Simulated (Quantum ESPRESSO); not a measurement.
## Monolayer H-MoSe2: surface electronic structure

Aim: the bands that angle-resolved photoemission would see on monolayer H-MoSe2, and the vacuum level.

What experiments report for this system:
- Band energy, valence band maximum at K minus that at Gamma: 0.44 eV (micro-ARPES; exfoliated monolayer, graphene cap, graphite support; 110 K; Monolayer on graphite with graphene cap; analyzer energy resolution about 50 meV). “Determination of band offsets, hybridization, and exciton binding in 2D semiconductor heterostructures”, 2017, pmc:5298850.
- Spin–orbit splitting, valence band splitting at K: 180 meV (ARPES (earlier work); monolayer MoSe2; rounded literature value quoted for comparison). Quoted in “Electronic Structure, Surface Doping, and Optical Response in Epitaxial WSe2 Thin Films”, 2016, arxiv:1603.06308.
- Work function, local work function difference between wire and hole regions (not absolute): 0.16 eV (field emission resonance spectroscopy with STM; MBE-grown islands on hBN nanomesh on Ru(0001); 77 K; Work function difference approximated from first field emission resonance peak; modulation imposed by underlying hBN/Ru moiré, not an absolute work function). “Band gap renormalization and work function tuning in MoSe2/hBN/Ru(0001) heterostructures”, 2016, arxiv:1609.01777.

Main program and level: Quantum ESPRESSO 7.5; DFT, PBEsol, plane waves, ultrasoft GBRV pseudopotentials, scalar-relativistic, in the first sound run; inputs show where later runs differ.

## 1. The starting structure

The cell holds 3 atoms: 2 Se and 1 Mo. Cell: a = 3.292 Å, b = 3.292 Å, c = 18.226 Å, α = 90.0°, β = 90.0°, γ = 120.0°. It derives from MoSe2. How the cell was made: sheets cut from a layered crystal; 1 sheet. Regions: L1, 1 atom (1 Se); L2, 1 atom (1 Mo); L3, 1 atom (1 Se). Vacuum lies along c.

## 2. Relaxing the atoms

The cut or typed positions aren't at rest, and spectra shift with geometry, so the relaxation comes first. A dispersion term is on.

relax.in

```
&control
  calculation = 'relax'
  prefix = 'pes'
  outdir = './tmp'
  pseudo_dir = './pp'
  tprnfor = .true.
  nstep = 45
  forc_conv_thr = 0.00117
/
&system
  ibrav = 0
  nat = 3
  ntyp = 2
  ecutwfc = 40.0
  ecutrho = 200.0
  occupations = 'smearing'
  nbnd = 21
  smearing = 'fd'
  degauss = 0.00147
  vdw_corr = 'dft-d3'
  dftd3_version = 4
/
&electrons
  conv_thr = 1.8e-08
  mixing_beta = 0.3
  electron_maxstep = 120
  mixing_mode = 'local-TF'
/
&ions
/
ATOMIC_SPECIES
Se 78.9710 se_pbesol_v1.uspp.F.UPF
Mo 95.9500 mo_pbesol_v1.uspp.F.UPF
CELL_PARAMETERS angstrom
 3.292001893 0.000000000 0.000000000
 -1.646000946 2.850957268 0.000000000
 0.000000000 0.000000000 18.225535999
ATOMIC_POSITIONS crystal
Se 0.000000000 0.000000000 0.588489469
Mo 0.333333333 0.666666667 0.499822666
Se 0.000000000 0.000000000 0.411510531
K_POINTS automatic
6 6 1 0 0 0
```

On the command line:

```bash
$ OMP_NUM_THREADS=1 mpirun -n 4 pw.x -nk 4 -in relax.in > relax.out
```

What it wrote:

```text
Program PWSCF v.7.5 starts

     This program is part of the open-source Quantum ESPRESSO suite
     for quantum simulation of materials; please cite
         "P. Giannozzi et al., J. Phys.:Condens. Matter 21 395502 (2009);
         "P. Giannozzi et al., J. Phys.:Condens. Matter 29 465901 (2017);
         "P. Giannozzi et al., J. Chem. Phys. 152 154105 (2020);
          URL
     in publications or presentations arising from this work. More details at

     Parallel version (MPI & OpenMP), running on       4 processor cores
     Number of MPI processes:                 4
     Threads/MPI process:                     1

     MPI processes distributed on     1 nodes
     35764 MiB available memory on the printing compute node when the environment starts

     Current dimensions of program PWSCF are:
     Max number of different atomic species (ntypx) = 10
     Max number of k-points (npk) =  40000
     Max angular momentum in pseudopotentials (lmaxx) =  4
     Message from routine setup:
     using ibrav=0 with symmetry is DISCOURAGED, use correct ibrav instead

     K-points division:     npool     =       4
     Subspace diagonalization in iterative solution of the eigenvalue problem:
     a serial algorithm will be used

     G-vector sticks info
     --------------------
     sticks:   dense  smooth     PW     G-vecs:    dense   smooth      PW
     Sum         535     433    127                54893    39535    6599

     Using Slab Decomposition

     bravais-lattice index     =            0
     lattice parameter (alat)  =       6.2210  a.u.
     unit-cell volume          =    1154.3239 (a.u.)^3
     number of atoms/cell      =            3
     number of atomic types    =            2
     number of electrons       =        26.00
     number of Kohn-Sham states=           21
     kinetic-energy cutoff     =      40.0000  Ry
     charge density cutoff     =     200.0000  Ry
     scf convergence threshold =      1.8E-08
     mixing beta               =       0.3000
     number of iterations used =            8  local-TF  mixing
     energy convergence thresh.=      1.0E-04
     force convergence thresh. =      1.2E-03
     Exchange-correlation= SLA  PW   PSX  PSC
                           (   1   4  10   8   0   0   0)
     nstep                     =           45

     celldm(1)=   6.220982  celldm(2)=   0.000000  celldm(3)=   0.000000
     celldm(4)=   0.000000  celldm(5)=   0.000000  celldm(6)=   0.000000

     crystal axes: (cart. coord. in units of alat)
               a(1) = (   1.000000   0.000000   0.000000 )
               a(2) = (  -0.500000   0.866025   0.000000 )
               a(3) = (   0.000000   0.000000   5.536308 )

     reciprocal axes: (cart. coord. in units 2 pi/alat)
               b(1) = (  1.000000  0.577350 -0.000000 )
               b(2) = (  0.000000  1.154701  0.000000 )
               b(3) = (  0.000000 -0.000000  0.180626 )

     PseudoPot. # 1 for Se read from file:
     ./pp/se_pbesol_v1.uspp.F.UPF
     Pseudo is Ultrasoft + core correction, Zval =  6.0
     Generated by new atomic code, or converted to UPF format
     Using radial grid of  877 points,  6 beta functions with:
                l(1) =   0
                l(2) =   0
                l(3) =   1
                l(4) =   1
                l(5) =   2
                l(6) =   2
     Q(r) pseudized with  8 coefficients,  rinner =    1.300   1.300   1.300
                                                       1.300   1.300

     PseudoPot. # 2 for Mo read from file:
     ./pp/mo_pbesol_v1.uspp.F.UPF
     Pseudo is Ultrasoft + core correction, Zval = 14.0
     Generated by new atomic code, or converted to UPF format
     Using radial grid of  889 points,  6 beta functions with:
                l(1) =   0
                l(2) =   0
                l(3) =   1
                l(4) =   1
                l(5) =   2
                l(6) =   2
     Q(r) pseudized with  6 coefficients,  rinner =    1.000   1.000   1.000
                                                       1.000   1.000

     atomic species   valence    mass     pseudopotential
     Se                6.00    78.97100     Se( 1.00)
     Mo               14.00    95.95000     Mo( 1.00)

      6 Sym. Ops. (no inversion) found

   Cartesian axes

     site n.     atom                  positions (alat units)
         1        Se     tau(   1) = (   0.0000000   0.0000000   3.2580589  )
         2        Mo     tau(   2) = (  -0.0000000   0.5773503   2.7671722  )
         3        Se     tau(   3) = (   0.0000000   0.0000000   2.2782490  )

     --------------------------------------------
     DFT-D3 Dispersion Correction (3-body terms):
     --------------------------------------------
       Reference C6 values for interpolation:

         atom   Coordination number   C6
         Se         0.000           427.35
         Se         0.990           427.57
         Se         1.981           421.05
         Mo         0.000          1691.79
         Mo         1.942          1004.01
         Mo        11.056           674.22

       Values used:

         atom   Coordination number  R0_AB[au]  C6      C8
         Se         4.123            3.332    421.05  29958.36
         Mo         9.151            3.547    674.22  77634.20
         Se         4.125            3.332    421.05  29958.36

         Molecular C6 ( Ry / a.u.^6 ) =      4486.39

     number of k points=     7  Fermi-Dirac smearing, width (Ry)=  0.0015
                       cart. coord. in units 2pi/alat
        k(    1) = (   0.0000000   0.0000000   0.0000000), wk =   0.0555556
        k(    2) = (   0.0000000   0.1924501   0.0000000), wk =   0.3333333
        k(    3) = (   0.0000000   0.3849002   0.0000000), wk =   0.3333333
        k(    4) = (   0.0000000  -0.5773503   0.0000000), wk =   0.1666667
        k(    5) = (   0.1666667   0.2886751   0.0000000), wk =   0.3333333
        k(    6) = (   0.1666667   0.4811252   0.0000000), wk =   0.6666667
        k(    7) = (   0.3333333   0.5773503   0.0000000), wk =   0.1111111

     Dense  grid:    54893 G-vectors     FFT dimensions: (  30,  30, 160)

     Smooth grid:    39535 G-vectors     FFT dimensions: (  25,  25, 144)

     Estimated max dynamical RAM per process >      85.56 MB

     Estimated total dynamical RAM >     302.02 MB

     Initial potential from superposition of free atoms

     starting charge      25.9989, renormalised to      26.0000

     negative rho (up, down):  2.393E-03 0.000E+00
     Starting wfcs are   21 randomized atomic wfcs

     total cpu time spent up to now is        0.6 secs

[...]
DFT-D3 Dispersion         =      -0.06086437 Ry

     convergence has been achieved in  10 iterations

[...]
Forces acting on atoms (cartesian axes, Ry/au):

     atom    1 type  1   force =     0.00000000    0.00000000    0.00495779
     atom    2 type  2   force =     0.00000000   -0.00000000   -0.00023259
     atom    3 type  1   force =     0.00000000    0.00000000   -0.00472520

     Total force =     0.006853     Total SCF correction =     0.000046
     Energy error            =      6.4E-04 Ry
     Gradient error          =      5.0E-03 Ry/Bohr

     number of scf cycles    =   3
     number of bfgs steps    =   2

     energy             old  =    -226.1624777430 Ry
     energy             new  =    -226.1631195596 Ry

     CASE: energy            _new < energy            _old

     new trust radius        =       0.0132370257 bohr
     new conv_thr            =       0.0000000008 Ry

ATOMIC_POSITIONS (crystal)
Se               0.0000000000        0.0000000000        0.5904628870
Mo               0.3333333330        0.6666666670        0.4999428010
Se               0.0000000000        0.0000000000        0.4094169781

     XML data file
     NEW-OLD atomic charge density approx. for the potential

[...]
per-process dynamical memory:    50.9 Mb

     Self-consistent Calculation

[...]
Threshold (ethr) on eigenvalues was too large:
     Diagonalizing with lowered threshold

[...]
total energy              =    -226.16318382 Ry
[...]
iteration #  3     ecut=    40.00 Ry     beta= 0.30
     Davidson diagonalization with overlap
     ethr =  2.74E-08,  avg # of iterations =  3.4

[...]
total cpu time spent up to now is       21.6 secs

     total energy              =    -226.16318468 Ry
     estimated scf accuracy    <       0.00000072 Ry

     iteration #  4     ecut=    40.00 Ry     beta= 0.30
     Davidson diagonalization with overlap
     ethr =  2.79E-09,  avg # of iterations =  2.4

     negative rho (up, down):  2.454E-03 0.000E+00

     total cpu time spent up to now is       22.2 secs

     total energy              =    -226.16318486 Ry
     estimated scf accuracy    <       0.00000007 Ry

     iteration #  5     ecut=    40.00 Ry     beta= 0.30
     Davidson diagonalization with overlap
     ethr =  2.60E-10,  avg # of iterations =  3.1

     negative rho (up, down):  2.451E-03 0.000E+00

     total cpu time spent up to now is       22.8 secs

     total energy              =    -226.16318488 Ry
     estimated scf accuracy    <       0.00000003 Ry

     iteration #  6     ecut=    40.00 Ry     beta= 0.30
     Davidson diagonalization with overlap
     ethr =  1.28E-10,  avg # of iterations =  2.0

     negative rho (up, down):  2.452E-03 0.000E+00

     total cpu time spent up to now is       23.3 secs

     total energy              =    -226.16318488 Ry
     estimated scf accuracy    <       0.00000001 Ry

     iteration #  7     ecut=    40.00 Ry     beta= 0.30
     Davidson diagonalization with overlap
     ethr =  4.68E-11,  avg # of iterations =  1.4

     negative rho (up, down):  2.463E-03 0.000E+00

     total cpu time spent up to now is       23.9 secs

     total energy              =    -226.16318487 Ry
     estimated scf accuracy    <       0.00000001 Ry

     iteration #  8     ecut=    40.00 Ry     beta= 0.30
     Davidson diagonalization with overlap
     ethr =  4.40E-11,  avg # of iterations =  2.0

     negative rho (up, down):  2.465E-03 0.000E+00

     total cpu time spent up to now is       24.5 secs

     total energy              =    -226.16318487 Ry
     estimated scf accuracy    <          2.1E-09 Ry

     iteration #  9     ecut=    40.00 Ry     beta= 0.30
     Davidson diagonalization with overlap
     ethr =  7.96E-12,  avg # of iterations =  4.1

     negative rho (up, down):  2.476E-03 0.000E+00

     total cpu time spent up to now is       25.1 secs

     total energy              =    -226.16318487 Ry
     estimated scf accuracy    <          1.3E-09 Ry

     iteration # 10     ecut=    40.00 Ry     beta= 0.30
     Davidson diagonalization with overlap
     ethr =  5.07E-12,  avg # of iterations =  1.4

     negative rho (up, down):  2.480E-03 0.000E+00

     total cpu time spent up to now is       25.4 secs

     End of self-consistent calculation

          k = 0.0000 0.0000 0.0000 (  4941 PWs)   bands (ev):

[...]
3.3103   4.5170   4.9988   5.4025   6.3305

          k = 0.0000 0.1925 0.0000 (  4917 PWs)   bands (ev):

[...]
3.5187   5.0820   5.5187   6.1252   7.6322

          k = 0.0000 0.3849 0.0000 (  4949 PWs)   bands (ev):

[...]
4.0995   6.4243   6.8687   7.2199   7.4306

          k = 0.0000-0.5774 0.0000 (  4932 PWs)   bands (ev):

   -60.6081 -34.8999 -34.7657 -34.6937 -12.4047 -12.2113  -5.6758  -4.7429
    -3.8018  -2.7434  -1.7776  -0.6303  -0.5731   2.0327   2.4637   3.7006
     4.2634   5.5646   7.4710   7.6046   8.2767

          k = 0.1667 0.2887 0.0000 (  4932 PWs)   bands (ev):

   -60.6173 -34.7882 -34.7874 -34.6834 -13.2139 -12.6149  -4.5882  -3.6984
    -3.3954  -2.8796  -1.6795  -0.8810  -0.6534   1.7685   2.3536   2.4432
     4.0813   6.0617   6.4907   7.0621   8.4659

          k = 0.1667 0.4811 0.0000 (  4936 PWs)   bands (ev):

   -60.6081 -34.8664 -34.7657 -34.7282 -12.4304 -12.2062  -5.1615  -4.6535
    -3.6298  -2.9911  -2.2176  -1.6049  -0.3279   2.0312   2.5172   3.0939
     4.2100   6.4606   7.9195   8.0241   8.6248

          k = 0.3333 0.5774 0.0000 (  4926 PWs)   bands (ev):

   -60.6050 -34.8350 -34.8011 -34.7585 -12.1441 -12.0419  -5.0618  -4.5128
    -3.9756  -3.3433  -2.8821  -2.0079   0.0806   1.5780   2.7331   3.2779
     4.6101   6.6877   6.9557   9.0687   9.8726

     the Fermi energy is     0.6555 ev

!    total energy              =    -226.16318487 Ry
     estimated scf accuracy    <          1.8E-10 Ry
     smearing contrib. (-TS)   =      -0.00000000 Ry
     internal energy E=F+TS    =    -226.16318487 Ry

     The total energy is F=E-TS. E is the sum of the following terms:
     one-electron contribution =    -888.10379310 Ry
     hartree contribution      =     445.65661090 Ry
     xc contribution           =     -78.12036440 Ry
     ewald contribution        =     294.46515491 Ry
     DFT-D3 Dispersion         =      -0.06079318 Ry

     convergence has been achieved in  10 iterations

     negative rho (up, down):  2.480E-03 0.000E+00

     Forces acting on atoms (cartesian axes, Ry/au):

     atom    1 type  1   force =     0.00000000   -0.00000000    0.00017036
     atom    2 type  2   force =     0.00000000    0.00000000   -0.00005470
     atom    3 type  1   force =     0.00000000    0.00000000   -0.00011566

     Total force =     0.000213     Total SCF correction =     0.000016
     Energy error            =      6.5E-05 Ry
     Gradient error          =      1.7E-04 Ry/Bohr

     bfgs converged in   4 scf cycles and   3 bfgs steps
     (criteria: energy <  1.0E-04 Ry, force <  1.2E-03 Ry/Bohr)

     End of BFGS Geometry Optimization

     Final energy             =    -226.1631848669 Ry

     File ./tmp/pes.bfgs deleted, as requested
Begin final coordinates

ATOMIC_POSITIONS (crystal)
Se               0.0000000000        0.0000000000        0.5904628870
Mo               0.3333333330        0.6666666670        0.4999428010
Se               0.0000000000        0.0000000000        0.4094169781
End final coordinates

     XML data file, charge density, pseudopotentials, collected wavefunctions

     Called by init_run:

     Called by electrons:

     Called by c_bands:

     Called by *egterg:

     Called by h_psi:
                                        0.00s GPU  (     338 calls)

     General routines

     Parallel routines

=------------------------------------------------------------------------------=
   JOB DONE.
=------------------------------------------------------------------------------=
```

Wall time 26 s (4 MPI ranks of Arm Neoverse V2, shared host); 1.7 min of CPU time.

Step by step:

```csv
step,energy less that of the first step (eV),largest force (eV/Å)
1,0.0000,0.7232
2,-0.0153,0.4182
3,-0.0240,0.1275
4,-0.0249,0.0044
```

The atoms that moved most (Å):

| atom | dx | dy | dz | length |
| --- | --- | --- | --- | --- |
| Se3 | 0.000 | 0.000 | -0.038 | 0.038 |
| Se1 | 0.000 | 0.000 | 0.036 | 0.036 |

The relaxed structure:

```xyz
3
Lattice="3.2920 0.0000 0.0000 -1.6460 2.8510 0.0000 0.0000 0.0000 18.2255" Properties=species:S:1:pos:R:3
Se    0.0000    0.0000   10.7615
Mo    0.0000    1.9006    9.1117
Se    0.0000    0.0000    7.4618
```

A gap read on the k-mesh alone can miss the band edges.

Numbers from this step:

```
free energy       : -3077.1069 eV
Fermi energy      : 0.6555 eV
gap on the k-mesh : 1.497 eV
```

The relaxation ends 8.3 meV an atom lower, with a largest force of 0.0044 eV/Å.

(Part 1 of 5 ends here.)

[Logs are printed without paths, hosts, clocks, repeated set-up lines and the standing remarks that a program may print on its own settings, such as how far it seeks lower states.]

[Hosts, paths, dates, database ids (printed as entryN), source tags and the programs' standing remarks are cut or masked in the printed files.]

[Maps of the electrostatic potential energy from the unnamed code leave out the sawtooth potential of an applied field or a dipole correction, so their vacuum need not be flat; work functions include it.]
